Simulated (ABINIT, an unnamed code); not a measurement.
# ZrS2 (P-3m1): third-order response

Which lines does ZrS2 (P-3m1) show in Raman and infrared spectra?

Main program and level: ABINIT 10.8.3; DFT LDA, scalar-relativistic, plane waves, PseudoDojo norm-conserving pseudopotentials.

## Step 1: The structure

Symmetry: P-3m1, No. 164, trigonal system. The conventional cell has a = 3.691 Å, b = 3.691 Å, c = 6.041 Å, α = 90.00°, β = 90.00°, γ = 120.00°. Nearest to Zr lie 6 S at 2.57 Å. S has 3 Zr at 2.57 Å nearest. Farther neighbours and most contacts between anions are not listed.

## Step 2: A first look

A first run with smearing and empty bands tells whether the crystal has a gap, which decides between fixed occupations and smearing later on.

The input, probe.abi:

```
# ground state
tolvrs 1.0d-08
prtden 1
prtwf 1

# basis, mesh and filling
ecut 29.0
ngkpt 6 6 4
nshiftk 1
shiftk 0.0 0.0 0.0
istwfk *1
occopt 7
tsmear 0.005
nband 19
nstep 100
diemac 9.0
prtebands 0
prtgsr 0

# cell and atoms
acell 3*1.0 Angstrom
rprim 
    3.69138255 0.0 0.0
    -1.845691275 3.196831063 0.0
    0.0 0.0 6.04107701
ntypat 2
znucl 40 16
natom 3
typat 1 2 2
xred 
    0.0 0.0 0.0
    2/3 1/3 0.7620900300
    1/3 2/3 0.2379099700
pp_dirpath "./pseudo"
pseudos "Zr.upf, S.upf"
```

On the command line:

```
$ OMP_NUM_THREADS=1 mpirun -n 16 abinit probe.abi > probe.log
```

Numbers of over 12 decimals in the logs are rounded to 6 here.

probe.abo, the main output file:

```text
[banners, grids, parts of the stress and lines that vanish by symmetry left out]
- input  file    -> probe.abi
- output file    -> probe.abo
- root for input  files -> probei
[...]
Symmetries : space group P-3 m 1 (#164); Bravais hP (primitive hexag.)
[...]
mpw =        3633          nfft =       77760          nkpt =          24
[...]
== DATASET  1 ==================================================================
[...]
-    --> not optimal distribution: autoparal keyword recommended in input file <--
[...]
cutoff_energies: {ecut:  29.0, pawecutdg:  -1.0, }
[...]
ETOT  1  -72.891585726812    -7.289E+01 6.447E-02 2.142E+02
 ETOT  2  -72.882967692047     8.618E-03 7.846E-03 6.035E+02
 ETOT  3  -72.969610662773    -8.664E-02 2.908E-03 1.563E+01
 ETOT  4  -72.971155653234    -1.545E-03 1.102E-03 2.531E-01
 ETOT  5  -72.971192791806    -3.714E-05 7.275E-04 1.466E-02
[...]
ETOT  9  -72.971193736544    -5.386E-12 2.528E-04 1.637E-08
 ETOT 10  -72.971193736545    -1.208E-12 2.063E-04 4.783E-11
 At SCF step   10       vres2   =  4.78E-11 < tolvrs=  1.00E-08 =>converged.
[...]
sigma(1 1)=  1.74663487E-04  sigma(3 2)=  0.00000000E+00
  sigma(2 2)=  1.74663488E-04  sigma(3 1)=  0.00000000E+00
  sigma(3 3)=  1.20547101E-04  sigma(2 1)=  0.00000000E+00
[...]
convergence: {deltae: -1.208E-12, res2:  4.783E-11, residm:  2.063E-04, diffor: null, }
etotal    :  -7.29711937E+01
[...]
sigma(1 1)=  1.74663487E-04  sigma(3 2)=  0.00000000E+00
  sigma(2 2)=  1.74663488E-04  sigma(3 1)=  0.00000000E+00
  sigma(3 3)=  1.20547101E-04  sigma(2 1)=  0.00000000E+00
[...]
- sigma(1 1)=  5.13877721E+00  sigma(3 2)=  0.00000000E+00
- sigma(2 2)=  5.13877724E+00  sigma(3 1)=  0.00000000E+00
- sigma(3 3)=  3.54661817E+00  sigma(2 1)=  0.00000000E+00
[...]
fcart     -0.0000000000E+00 -0.0000000000E+00 -0.0000000000E+00
           strten      1.7466348722E-04  1.7466348817E-04  1.2054710126E-04
================================================================================

[key lines of the parts left out:]
pressure_GPa:  -4.6081E+00
```

The job ended after 6.1 s (16 MPI ranks of Arm Neoverse V2, shared host; 95 s of CPU time).

This step gave:

```yaml
volume_per_atom: 23.76 Å³
pressure: -4.608 GPa
gap_on_the_k_mesh: 0.9486 eV
```

A gap of 0.95 eV opens on this mesh, so the crystal is taken as an insulator; the printed pressure holds the stress of the finite basis too.

## Step 3: Relaxing the cell and atoms

The harmonic expansion needs vanishing forces, and a free crystal bears no stress, so cell and atoms are brought to rest. Stress is more sensitive to the basis than forces are: the last 3 Ha under the cutoff are smoothed with ecutsm, and the cutoff is raised above that of the later runs.

The input, relax.abi:

```
# relaxation
ionmov 2
optcell 2
dilatmx 1.08
ntime 40
tolmxf 1.0d-05
tolvrs 1.0d-14
prtwf 0
prtden 0
chksymtnons 0

# basis, mesh and filling
ecut 36.0
ecutsm 3.0
ngkpt 9 9 4
nshiftk 1
shiftk 0.0 0.0 0.0
istwfk *1
occopt 1
nband 12
nstep 100
diemac 9.0
prtebands 0
prtgsr 0

# cell and atoms
acell 3*1.0 Angstrom
rprim 
    3.69138255 0.0 0.0
    -1.845691275 3.196831063 0.0
    0.0 0.0 6.04107701
ntypat 2
znucl 40 16
natom 3
typat 1 2 2
xred 
    0.0 0.0 0.0
    2/3 1/3 0.7620900300
    1/3 2/3 0.2379099700
pp_dirpath "./pseudo"
pseudos "Zr.upf, S.upf"
```

On the command line:

```
$ OMP_NUM_THREADS=1 mpirun -n 16 abinit relax.abi > relax.log
```

relax.abo, the main output file:

```text
[banners, grids, parts of the stress and lines that vanish by symmetry left out]
- input  file    -> relax.abi
- output file    -> relax.abo
- root for input  files -> relaxi
[...]
Symmetries : space group P-3 m 1 (#164); Bravais hP (primitive hexag.)
[...]
mpw =        6303          nfft =      145800          nkpt =          43
[...]
== DATASET  1 ==================================================================
[...]
cutoff_energies: {ecut:  36.0, pawecutdg:  -1.0, }
[...]
ETOT  1  -72.851131333943    -7.285E+01 9.722E-02 4.071E+02
 ETOT  2  -72.882907804333    -3.178E-02 2.449E-03 1.234E+03
 ETOT  3  -72.970735350646    -8.783E-02 8.954E-03 8.623E+00
 ETOT  4  -72.971645834013    -9.105E-04 2.323E-04 8.154E-01
 ETOT  5  -72.971713016867    -6.718E-05 2.238E-05 1.196E-01
[...]
At SCF step   30       vres2   =  2.87E-16 < tolvrs=  1.00E-14 =>converged.
[...]
sigma(1 1)=  1.73327427E-04  sigma(3 2)=  0.00000000E+00
  sigma(2 2)=  1.73327428E-04  sigma(3 1)=  0.00000000E+00
  sigma(3 3)=  1.13128607E-04  sigma(2 1)=  0.00000000E+00
[...]
convergence: {deltae: -3.084E-12, res2:  2.869E-16, residm:  1.614E-18, diffor: null, }
etotal    :  -7.29717273E+01
[...]
ETOT  1  -72.944665061070    -7.294E+01 2.675E-01 7.100E+02
[...]
At SCF step   22       vres2   =  6.06E-15 < tolvrs=  1.00E-14 =>converged.
[...]
sigma(1 1)=  1.25544779E-04  sigma(3 2)=  0.00000000E+00
  sigma(2 2)=  1.25544780E-04  sigma(3 1)=  0.00000000E+00
  sigma(3 3)=  7.37250917E-05  sigma(2 1)=  0.00000000E+00
[...]
convergence: {deltae: -6.537E-13, res2:  6.062E-15, residm:  8.482E-18, diffor: null, }
etotal    :  -7.29726695E+01
[...]
ETOT  1  -72.824662909373    -7.282E+01 3.409E+02 3.755E+03
[...]
At SCF step   20       vres2   =  4.67E-15 < tolvrs=  1.00E-14 =>converged.
[...]
sigma(1 1)=  8.79201795E-06  sigma(3 2)=  0.00000000E+00
  sigma(2 2)=  8.79201895E-06  sigma(3 1)=  0.00000000E+00
  sigma(3 3)= -1.67880909E-05  sigma(2 1)=  0.00000000E+00
[...]
convergence: {deltae:  2.075E-12, res2:  4.668E-15, residm:  1.902E-16, diffor: null, }
etotal    :  -7.29735281E+01
[...]
ETOT  1  -72.973584940003    -7.297E+01 5.076E-04 6.332E-02
[...]
At SCF step   15       vres2   =  2.84E-15 < tolvrs=  1.00E-14 =>converged.
[...]
sigma(1 1)=  9.92055339E-06  sigma(3 2)=  0.00000000E+00
  sigma(2 2)=  9.92055438E-06  sigma(3 1)=  0.00000000E+00
  sigma(3 3)= -1.10607856E-05  sigma(2 1)=  0.00000000E+00
[...]
convergence: {deltae:  1.620E-12, res2:  2.842E-15, residm:  1.012E-16, diffor: null, }
etotal    :  -7.29735915E+01
[...]
ETOT  1  -72.963005854078    -7.296E+01 3.024E-02 2.699E+02
[...]
sigma(1 1)= -7.59492749E-06  sigma(3 2)=  0.00000000E+00
  sigma(2 2)= -7.59492646E-06  sigma(3 1)=  0.00000000E+00
[...]
convergence: {deltae: -1.705E-12, res2:  6.421E-15, residm:  1.131E-16, diffor: null, }
etotal    :  -7.29740006E+01
[...]
ETOT  1  -72.973924276242    -7.297E+01 3.647E-04 2.557E+00
[...]
convergence: {deltae: -1.023E-12, res2:  3.011E-15, residm:  3.472E-16, diffor: null, }
etotal    :  -7.29740264E+01
[...]
ETOT  1  -72.837609818709    -7.284E+01 1.190E+01 2.547E+03
[...]
convergence: {deltae:  3.411E-12, res2:  1.591E-16, residm:  1.145E-18, diffor: null, }
etotal    :  -7.29745266E+01
[...]
ETOT  1  -72.952039454113    -7.295E+01 1.152E-05 5.636E+02
[...]
convergence: {deltae:  2.217E-12, res2:  7.415E-15, residm:  2.254E-18, diffor: null, }
etotal    :  -7.29747358E+01
[...]
ETOT  1  -72.973550422402    -7.297E+01 1.744E-03 3.063E+01
[...]
convergence: {deltae: -2.700E-13, res2:  3.966E-15, residm:  2.776E-16, diffor: null, }
etotal    :  -7.29748016E+01
[...]
ETOT  1  -72.974397341928    -7.297E+01 4.968E-04 1.008E+01
[...]
At SCF step   21       vres2   =  4.24E-15 < tolvrs=  1.00E-14 =>converged.
[...]
sigma(2 2)= -2.33289272E-07  sigma(3 1)=  0.00000000E+00
  sigma(3 3)= -7.41361565E-07  sigma(2 1)=  0.00000000E+00
[...]
convergence: {deltae: -2.984E-13, res2:  4.240E-15, residm:  2.183E-17, diffor: null, }
etotal    :  -7.29748115E+01
[...]
ETOT  1  -72.974808823551    -7.297E+01 6.481E-09 5.229E-02
[...]
ETOT 14  -72.974811515703    -2.913E-12 3.999E-16 2.691E-14
 ETOT 15  -72.974811515704    -1.037E-12 1.328E-16 9.281E-16
 At SCF step   15       vres2   =  9.28E-16 < tolvrs=  1.00E-14 =>converged.
[...]
sigma(1 1)=  4.59894722E-08  sigma(3 2)=  0.00000000E+00
  sigma(2 2)=  4.59906226E-08  sigma(3 1)=  0.00000000E+00
  sigma(3 3)=  2.05254938E-08  sigma(2 1)=  0.00000000E+00
[...]
convergence: {deltae: -1.037E-12, res2:  9.281E-16, residm:  1.328E-16, diffor: null, }
etotal    :  -7.29748115E+01
[...]
At Broyd/MD step  11, gradients are converged :
[...]
sigma(1 1)=  4.59894722E-08  sigma(3 2)=  0.00000000E+00
  sigma(2 2)=  4.59906226E-08  sigma(3 1)=  0.00000000E+00
  sigma(3 3)=  2.05254938E-08  sigma(2 1)=  0.00000000E+00
[...]
- sigma(1 1)=  1.35305699E-03  sigma(3 2)=  0.00000000E+00
- sigma(2 2)=  1.35309083E-03  sigma(3 1)=  0.00000000E+00
- sigma(3 3)=  6.03880878E-04  sigma(2 1)=  0.00000000E+00
[...]
fcart     -8.4527930306E-28  4.8802223322E-28 -0.0000000000E+00
           strten      4.5989472207E-08  4.5990622585E-08  2.0525493837E-08
================================================================================

[key lines of the parts left out:]
pressure_GPa:  -1.1033E-03
Total energy (etotal) [Ha]= -7.29748115157044E+01
```

Wall time 2.8 min (16 MPI ranks); 44 min of CPU time.

Relaxation path:

| step | energy less that of the first step (eV) | largest force (eV/Å) | volume (Å³) |
| --- | --- | --- | --- |
| 1 | 0.0000 | 0.2905 | 71.29 |
| 2 | -0.0256 | 0.1094 | 70.31 |
| 3 | -0.0490 | 0.2952 | 68.13 |
| 4 | -0.0507 | 0.2697 | 68.08 |
| 5 | -0.0619 | 0.0335 | 66.84 |
| 6 | -0.0626 | 0.0409 | 66.73 |
| 7 | -0.0762 | 0.2137 | 62.00 |
| 8 | -0.0819 | 0.1009 | 63.62 |
| 9 | -0.0837 | 0.0402 | 63.40 |
| 10 | -0.0839 | 0.0005 | 63.28 |
| 11 | -0.0839 | 0.0002 | 63.30 |

```
conventional cell, symmetrised  before  after   change
                         a (Å)   3.691  3.596   -2.6 %
                         b (Å)   3.691  3.596   -2.6 %
                         c (Å)   6.041  5.652   -6.4 %
              volume (Å³/atom)   23.76  21.10  -11.2 %
```

The atoms that moved most (Å, as changes of fractional coordinates times the final cell):

| atom | dx | dy | dz | length |
| --- | --- | --- | --- | --- |
| S3 | 0.000 | 0.000 | 0.107 | 0.107 |
| S2 | 0.000 | 0.000 | -0.107 | 0.107 |

The relaxed structure:

```xyz
3
Lattice="3.5962 0.0000 0.0000 -1.7981 3.1144 0.0000 0.0000 0.0000 5.6522" Properties=species:S:1:pos:R:3 pbc="T T T"
Zr    0.0000    0.0000    0.0000
S     1.7981    1.0381    4.2004
S     0.0000    2.0762    1.4519
```

Read from the output:

* volume per atom: 21.10 Å³
* pressure: -0.001103 GPa

The volume changes by -11.2 % in this run and stands -11.2 % from the first cell.

## Step 4: Self-consistent run for the response

The response is built on these wavefunctions, so the potential is converged far more tightly than an energy would need. The mesh is shifted off Γ, since shifted meshes converge sums over the zone faster.

The input, gs.abi:

```
# ground state
tolvrs 1.0d-16
prtden 1
prtwf 1

# basis, mesh and filling
ecut 29.0
ngkpt 9 9 4
nshiftk 1
shiftk 0.0 0.0 0.5
istwfk *1
occopt 1
nband 12
nstep 100
diemac 9.0
prtebands 0
prtgsr 0

# cell and atoms
acell 3*1.0 Angstrom
rprim 
    3.5961579 0.0 0.0
    -1.79807895 3.114364097 0.0
    0.0 0.0 5.65224258
ntypat 2
znucl 40 16
natom 3
typat 1 2 2
xred 
    0.0 0.0 0.0
    2/3 1/3 0.7431318137
    1/3 2/3 0.2568681863
pp_dirpath "./pseudo"
pseudos "Zr.upf, S.upf"
```

On the command line:

```
$ OMP_NUM_THREADS=1 mpirun -n 16 abinit gs.abi > gs.log
```

gs.abo, the main output file:

```text
[banners, grids, parts of the stress and lines that vanish by symmetry left out]
- input  file    -> gs.abi
- output file    -> gs.abo
- root for input  files -> gsi
[...]
Symmetries : space group P-3 m 1 (#164); Bravais hP (primitive hexag.)
[...]
mpw =        3203          nfft =       69984          nkpt =          38
[...]
== DATASET  1 ==================================================================
[...]
-    --> not optimal distribution: autoparal keyword recommended in input file <--
[...]
cutoff_energies: {ecut:  29.0, pawecutdg:  -1.0, }
[...]
ETOT  1  -72.882294791358    -7.288E+01 5.453E-02 1.594E+02
 ETOT  2  -72.923911802358    -4.162E-02 2.333E-03 3.528E+02
 ETOT  3  -72.973235709454    -4.932E-02 4.019E-03 1.050E+01
 ETOT  4  -72.974565078881    -1.329E-03 2.075E-04 1.917E-01
 ETOT  5  -72.974623140810    -5.806E-05 1.219E-04 8.179E-03
[...]
ETOT 25  -72.974631874272    -2.274E-13 6.850E-17 5.763E-16
 ETOT 26  -72.974631874271     1.123E-12 6.116E-18 6.944E-17
 At SCF step   26       vres2   =  6.94E-17 < tolvrs=  1.00E-16 =>converged.
[...]
sigma(1 1)=  6.16761393E-06  sigma(3 2)=  0.00000000E+00
  sigma(2 2)=  6.16761521E-06  sigma(3 1)=  0.00000000E+00
  sigma(3 3)=  5.82590839E-06  sigma(2 1)=  0.00000000E+00
[...]
convergence: {deltae:  1.123E-12, res2:  6.944E-17, residm:  6.116E-18, diffor: null, }
etotal    :  -7.29746319E+01
[...]
sigma(1 1)=  6.16761393E-06  sigma(3 2)=  0.00000000E+00
  sigma(2 2)=  6.16761521E-06  sigma(3 1)=  0.00000000E+00
  sigma(3 3)=  5.82590839E-06  sigma(2 1)=  0.00000000E+00
[...]
- sigma(1 1)=  1.81457466E-01  sigma(3 2)=  0.00000000E+00
- sigma(2 2)=  1.81457504E-01  sigma(3 1)=  0.00000000E+00
- sigma(3 3)=  1.71404142E-01  sigma(2 1)=  0.00000000E+00
[...]
fcart     -8.4527930251E-28 -3.4161556304E-27 -0.0000000000E+00
           strten      6.1676139255E-06  6.1676152104E-06  5.8259083851E-06
================================================================================

[key lines of the parts left out:]
pressure_GPa:  -1.7811E-01
```

It took 9.9 s on 16 MPI ranks.

Numbers from this step:

| Quantity | Value |
| --- | --- |
| pressure | -0.1781 GPa |

The cell stands at -0.18 GPa: the relaxation ran with a smoothed and higher cutoff and on another k mesh.

## Step 5: Empty bands

Empty bands on the ground state's density check that the gap assumed so far is there in this cell.

The input, gap.abi:

```
# empty bands on the ground state's density
iscf -2
getden_filepath "gso_DEN"
tolwfr 1.0d-12
nbdbuf 2
prtwf 0

# basis, mesh and filling
ecut 29.0
ngkpt 9 9 6
nshiftk 1
shiftk 0.0 0.0 0.0
istwfk *1
occopt 1
nband 16
nstep 100
diemac 9.0
prtebands 0
prtgsr 0

# cell and atoms
acell 3*1.0 Angstrom
rprim 
    3.5961579 0.0 0.0
    -1.79807895 3.114364097 0.0
    0.0 0.0 5.65224258
ntypat 2
znucl 40 16
natom 3
typat 1 2 2
xred 
    0.0 0.0 0.0
    2/3 1/3 0.7431318137
    1/3 2/3 0.2568681863
pp_dirpath "./pseudo"
pseudos "Zr.upf, S.upf"
```

On the command line:

```
$ OMP_NUM_THREADS=1 mpirun -n 16 abinit gap.abi > gap.log
```

gap.abo, the main output file:

```text
[banners, grids, parts of the stress and lines that vanish by symmetry left out]
- input  file    -> gap.abi
- output file    -> gap.abo
- root for input  files -> gapi
[...]
Symmetries : space group P-3 m 1 (#164); Bravais hP (primitive hexag.)
[...]
mpw =        3223          nfft =       69984          nkpt =          62
[...]
== DATASET  1 ==================================================================
[...]
cutoff_energies: {ecut:  29.0, pawecutdg:  -1.0, }
[...]
-outvars: echo values of variables after computation
            acell      1.8897261259E+00  1.8897261259E+00  1.8897261259E+00 Bohr
================================================================================
```

Wall time 6.3 s (16 MPI ranks).

Numbers from this step:

```yaml
gap_on_the_k_mesh: 0.5067 eV
```

In this cell the gap on the mesh is 0.51 eV, indirect (smallest direct 1.3 eV), so fixed occupations hold.

(Part 1 of 3 ends here.)

[Host names and launcher messages were left out of these logs when they were recorded.]

[Logs are printed without paths, hosts, clocks, repeated set-up lines and the standing remarks that a program may print on its own settings, such as how far it seeks lower states.]

[Hosts, paths, dates, database ids (printed as entryN), source tags and the programs' standing remarks are cut or masked in the printed files.]
